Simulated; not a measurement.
# H_Cl in KCl (Fm-3m), charge 0, part 2 of 2

One charge state (0) of a hydrogen on a lattice site in KCl (Fm-3m), run in a cell of 54 host atoms with 1 Cl taken out and 1 H put in.

Plane-wave PAW DFT, PBEsol; relaxation and single points of a defect supercell.

So far: Starting point; Relaxing the atoms, PBEsol.

**3. Single point**

Level of this step: plane-wave PAW DFT, PBEsol; single point of a neutral defect supercell on the structure relaxed with PBEsol.

The relaxed structure is kept and the sampling changed to a 2×2×2 shifted mesh. This run also reports how far each state near the gap is spread.

The sampling is now a 2×2×2 shifted mesh.

Input file q0.point/input.yaml:

```yaml
crystal:
  checkpoint: "../q0.relax.run"
  host: checkpoint
basis:
  ecutwfc: 420
  xc_grid: 2
hamiltonian:
  xc: pbesol
kpoints:
  mp_grid: { grid: [2, 2, 2], shift: [0.5, 0.5, 0.5] }
scf:
  occupations: { method: fermi_dirac, width: 0.01 }
  max_iter: 80
output:
  forces: true
  eigenvalues: true
  charged_corrections:
    epsilon: 2.38
    static_epsilon: 5.25
    defect_position: [0.5, 0.5, 0.5]
  eigenstates: { localisation: true }
  populations: true
  band_densities: [{ bands: [v1, v1] }, { bands: [c1, c1] }]
  write_density: true
  write_potential: true
  volumetric_format: npy
checkpoint:
  read: "../q0.relax.run"
  write: "../q0.point.run"
  compress: false
  write_wavefunctions: false
  write_every: 100000
```

Command:

```bash
dft run input.yaml --threads 4 --pin off --max-ram 14131MiB --backend cpu --events-out ev --progress --plain --runs-dir out
```

Numbers of over 12 decimals in the logs are rounded to 6 here.

Log:

```text
[...]
crystal.checkpoint: the structure is that of <dir>, a `relax` run, at its step 3: its result, under pbesol at a charge of 0 e; 54 atoms read, 0 with a starting moment; crystal.structure_sha256 for this input is
[...]
Crystal: 54 atoms, lattice volume = 1642.389 Å³
Basis set: ecut = 420 eV, 32143 PW (Γ), exchange–correlation on 180×180×180 points (8 copies of the dense FFT grid, shifted against one another)
Bands: 267, of which v1, the nominal top of the filled ones, is band 213 counted from 1 (212 counted from 0)
Symmetry: 1 space group operations
[...]
k-points: 4 of 8 (time reversal used)
[...]
Stability of the state it starts from, as read at its close in the unpolarized treatment: not read negative (Ritz values of 1 − χ₀K, real part plus size of imaginary part, from 0.98 to 1.8, by its mixing steps under no symmetry)
[...]
iter 1 solved again at ethr=3.96e-8 eV; its pass at ethr=3.10e-3 eV (dr2=1.69e-4 eV) is discarded
[...]
SCF iter   4: F=-68631.224716 eV  HF=-68631.224716 eV  |F-HF|=1.10e-7  |Δ(HF+E_count)|=   1.71e-6  Δρ=1.88e-6  dr2=8.66e-8  ethr=2.35e-11  ⟨swp⟩=22.0  Hψ=9335  notcnv=0
SCF 1 converged in 4 iterations: F = -68631.224716 eV  dr2 = 8.66e-8
[...]
SCF converged after 4 iterations
Free energy (F): -68631.224716 eV
[...]
Internal energy: -68631.224716 eV  (E = F + TS)
E sigma→0 (E₀):  -68631.224716 eV
Fermi energy:    4.396387 eV
[...]
--- Forces (eV/Å), atoms counted from 1 ---
  atom   1  K      0.00009671     0.00051681    -0.00350351
  atom   2  Cl     0.00078549     0.00178766     0.00105664
  [... 19 atoms left out ...]
  atom  22  Cl    -0.00389335     0.00117606    -0.00034346
  [... 3 atoms left out ...]
  atom  26  Cl    -0.00075480    -0.00210134     0.00042896
  [... 1 atom left out ...]
  atom  28  H      0.00224843    -0.00065990     0.00505051
  atom  29  K      0.00290040     0.00119355     0.00304439
  [... 3 atoms left out ...]
  atom  33  K      0.00560617     0.00300205     0.00316701
  [... 1 atom left out ...]
  atom  35  K     -0.00732551    -0.00210463    -0.00380340
  [... 4 atoms left out ...]
  atom  40  Cl    -0.00709969    -0.00206388    -0.00047097
  [... 4 atoms left out ...]
  atom  45  K      0.00476287     0.00304947     0.00104434
  [... 1 atom left out ...]
  atom  47  K      0.00094783     0.00110873    -0.00022490
  [... 3 atoms left out ...]
  atom  51  K     -0.00250779     0.00031655    -0.00860168
  [... 3 atoms left out ...]
  max |Σ_I F_I| component: 3.38e-6 eV/Å
--- Band table (eV) ---
[...]
[... further k-points left out ...]
--- Löwdin populations: 54 sites ---
  site symbol       q [e]
     0      K      8.2401
     1     Cl      7.7000
  [... 19 atoms left out ...]
    21     Cl      7.7008
  [... 3 atoms left out ...]
    25     Cl      7.7008
  [... 1 atom left out ...]
    27      H      1.5590
    28      K      8.2654
  [... 3 atoms left out ...]
    32      K      8.2649
  [... 1 atom left out ...]
    34      K      8.2645
  [... 4 atoms left out ...]
    39     Cl      7.7008
  [... 4 atoms left out ...]
    44      K      8.2650
  [... 1 atom left out ...]
    46      K      8.2652
  [... 3 atoms left out ...]
    50      K      8.2642
  [... 3 atoms left out ...]
  spilling = 0.003743 (of n_electrons = 426.000000)
--- Band densities, each state counted as filled ---
  window                                       electrons  max residual (eV)  cut levels
  bands: [v1, v1]                               2.000000             2.7e-9           0
  bands: [c1, c1]                               2.000000             1.7e-4           0
```

Wall time 2.2 min (4 threads of Arm Neoverse V1, shared host); peak memory 7 GiB; 8.7 min of CPU time.

The column dr2 measures how far the density is from self-consistency, as an energy; F and HF (Harris–Foulkes) agree once it is small.

Under PBEsol at a 2×2×2 shifted mesh the largest force component on this structure is 0.01 eV/Å.

States next to the filling edge at the first k-point, on the run's own zero (eigenstates.tsv). The participation number counts the atoms that a state is spread over, of 54; bands count from 0.

| spin | band | energy (eV) | occupation | participation | largest share on | share |
| --- | --- | --- | --- | --- | --- | --- |
| both | 207 | 0.673 | 2.00 | 20.8 | Cl6 | 0.09 |
| both | 208 | 0.673 | 2.00 | 20.8 | Cl38 | 0.08 |
| both | 209 | 0.739 | 2.00 | 27.0 | Cl38 | 0.05 |
| both | 210 | 0.809 | 2.00 | 26.9 | Cl42 | 0.05 |
| both | 211 | 0.809 | 2.00 | 26.8 | Cl50 | 0.05 |
| both | 212 | 2.585 | 2.00 | 1.4 | H28 | 0.83 |
| both | 213 | 6.188 | 0.00 | 53.1 | K1 | 0.02 |
| both | 214 | 7.165 | 0.00 | 47.4 | H28 | 0.05 |
| both | 215 | 7.408 | 0.00 | 21.1 | H28 | 0.13 |
| both | 216 | 7.410 | 0.00 | 21.2 | H28 | 0.13 |
| both | 217 | 7.488 | 0.00 | 52.6 | K1 | 0.02 |

Under PBEsol at the first k-point of a 2×2×2 shifted mesh, the highest filled state is spread over 1 of 54 atoms, and the lowest empty one, 3.60 eV above it, is spread over 53 of 54 atoms.

Löwdin populations of the atoms near the centre, and their excess over far atoms of the same element, which can also hold differences between inequivalent host sites (the log counts sites from 0):

| atom | distance from the centre (Å) | electrons | excess |
| --- | --- | --- | --- |
| H28 | 0.01 | 1.559 | - |
| K45 | 3.02 | 8.265 | 0.025 |
| K47 | 3.02 | 8.265 | 0.025 |
| K29 | 3.02 | 8.265 | 0.025 |
| K33 | 3.02 | 8.265 | 0.024 |
| K51 | 3.03 | 8.264 | 0.024 |
| K35 | 3.04 | 8.264 | 0.024 |
| Cl22 | 4.39 | 7.701 | 0.001 |

Smooth density of the highest filled band in the ac plane at fractional y = 0.500, through the centre, with atoms of Cl and H within 0.45 Å of it.

Ten steps, logarithmic in the rise over the least value, from '0' (0.00 × 1e-1 Å⁻³) to '9' (9.66 × 1e-1 Å⁻³), each cell a mean:
```
0000000000000000000000000000000000000
0000000000000000000000000000000000000
0000000000000000000000000000000000000
0000000000000000000000000000000000000
0000000000000000000000000000000000000
0000000000000000000000000000000000000
0000000000000000000000000000000000000
0000000000000011100000000000000000000
0000000000001122221100000000000000000
0000000000001234444321000000000000000
0000000000001234677643100000000000000
0000000000000134689964310000000000000
0000000000000123578975421000000000000
0000000000000001245665421000000000000
0000000000000000122333321000000000000
0000000000000000001111111000000000000
0000000000000000000000000000000000000
0000000000000000000000000000000000000
0000000000000000000000000000000000000
0000000000000000000000000000000000000
0000000000000000000000000000000000000
0000000000000000000000000000000000000
0000000000000000000000000000000000000
0000000000000000000000000000000000000
```
Columns run along a (13.2 Å), rows up along c (13.2 Å). Atoms in or near the plane, at fractional coordinates: Cl at (0.17, 0.17), Cl at (0.17, 0.50), Cl at (0.17, 0.83), Cl at (0.50, 0.17), H at (0.50, 0.50), Cl at (0.50, 0.83), Cl at (0.83, 0.17), Cl at (0.83, 0.50), Cl at (0.83, 0.83).

Smooth density of the lowest empty band in the ac plane at fractional y = 0.500, through the centre, with atoms of Cl and H within 0.45 Å of it.

Ten steps, logarithmic in the rise over the least value, from '0' (0.02 × 1e-2 Å⁻³) to '9' (1.40 × 1e-2 Å⁻³), each cell a mean:
```
5544445555555443344555555544444555555
5431112345554421111345555431122245555
5412676424555422676423455430466523455
5422776641455431676762345541476673245
5542366661245543255664134543146776134
5554313430245554311332134555422453124
5555543223445555443211234455544322234
5555555444555555444333344444555544445
5443344555555554443333344443344455555
4321222344555444543222333331112244555
4303675323444445676532233320356522455
5422676531344334689964333331256663245
5542366650133322468975444443136775024
5554324540133332234565444444422554024
5555543222334433223344455555544322234
5555555444444443333444555555555544444
5444444555544433333444555544444455555
4421112345554421001244555442111244555
5413665324554421454313455430356523455
5423776641455431575651345541366673245
5542367762245543267774134553157775135
5555324541145554323553134555423553034
5555543222345555543211234555554322345
5555555544445555555444445555555555555
```
Columns run along a (13.2 Å), rows up along c (13.2 Å). Atoms in or near the plane, at fractional coordinates: Cl at (0.17, 0.17), Cl at (0.17, 0.50), Cl at (0.17, 0.83), Cl at (0.50, 0.17), H at (0.50, 0.50), Cl at (0.50, 0.83), Cl at (0.83, 0.17), Cl at (0.83, 0.50), Cl at (0.83, 0.83).

Electrostatic potential energy in the ac plane at fractional y = 0.500, through the centre, with atoms of Cl and H within 0.45 Å of it. With pseudopotentials it is smooth inside the atoms' cores, unlike the true potential.

Ten even steps from '0' (-45 eV) to '9' (8 eV), each cell a mean:
```
9999999999999999999999999999999999999
9999999999999999999999999999999999999
9998534799999998534699999999743589999
9998300169999999500049999999610037999
9999730038999999841017999999962005999
9999997668999999997668999999998667999
9999999999999999999999999999999999999
9999999999999999999999999999999999999
9999999999999999999999999999999999999
9999999999999999999999999999999999999
9998434799999999999999999999633589999
9998300169999999973699999999610038999
9999730038999999997699999999961015999
9999997668999999999999999999998667999
9999999999999999999999999999999999999
9999999999999999999999999999999999999
9999999999999999999999999999999999999
9999999999999999999999999999999999999
9998434799999998533699999999633589999
9998300169999999500048999999610037999
9999730038999999841017999999962015999
9999997678999999998668999999998667999
9999999999999999999999999999999999999
9999999999999999999999999999999999999
```
Columns run along a (13.2 Å; values clipped at the 3rd and 97th percentile), rows up along c (13.2 Å). Atoms in or near the plane, at fractional coordinates: Cl at (0.17, 0.17), Cl at (0.17, 0.50), Cl at (0.17, 0.83), Cl at (0.50, 0.17), H at (0.50, 0.50), Cl at (0.50, 0.83), Cl at (0.83, 0.17), Cl at (0.83, 0.50), Cl at (0.83, 0.83).

From the caveats of place-levels on the PBEsol run of this state at a 2×2×2 shifted mesh, each cut to its opening words:

- charge 0: its alignment with the host at atomic sites is doubtful: the cell is too small to show whether the defect's potential has decayed: take a larger one

**4. Outcome**

| Quantity | Value |
| --- | --- |
| charge | 0 |
| total moment | none, the run has no spin polarisation |
| energy gained in the first finished relaxation of this state as set up | 0.15 eV, from the randomly displaced start |
| largest displacement from the ideal sites | 0.10 Å |
| neighbours of H28 | K 3.01, K 3.02, K 3.02, K 3.02, K 3.03, K 3.04 Å |
| move of H28 off its site | 0.01 Å |
| highest filled state at the first k-point | spread over 1 of 54 atoms |
| lowest empty state at the first k-point | 3.60 eV above it, spread over 53 of 54 atoms |

**Reading.** At charge 0 the cell relaxes by 0.15 eV from its start (a figure that depends in part on that start) in its first finished relaxation; after the last one (PBEsol) atoms stand up to 0.10 Å from the ideal sites; at the first k-point the highest filled state is spread over 1 of 54 atoms and the lowest empty one lies 3.60 eV above it. place-levels (PBEsol) holds charge 0 at 0 μB, and puts (+1/0) at 1.01 eV and (0/−1) at 5.16 eV (with band filling) above the valence top, with a gap of 5.10 eV. The energy fell by 0.153 eV from the randomly displaced start; against the sites as typed, K47 ends farthest off, by 0.10 Å, once the mean shift is taken out. What this leaves open: PBEsol makes the gap too small and tends to spread out bound carriers.

[Logs are printed without paths, hosts, clocks, repeated set-up lines and the standing remarks that a program may print on its own settings, such as how far it seeks lower states.]

[Hosts, paths, dates, database ids (printed as entryN), source tags and the programs' standing remarks are cut or masked in the printed files.]

[A defect's name tells the site on which it was built; relaxed atoms can leave that site.]

[For some hosts the program warned that the k-mesh of the response run may be too coarse for force constants and the static dielectric constant; such warnings are not shown here.]
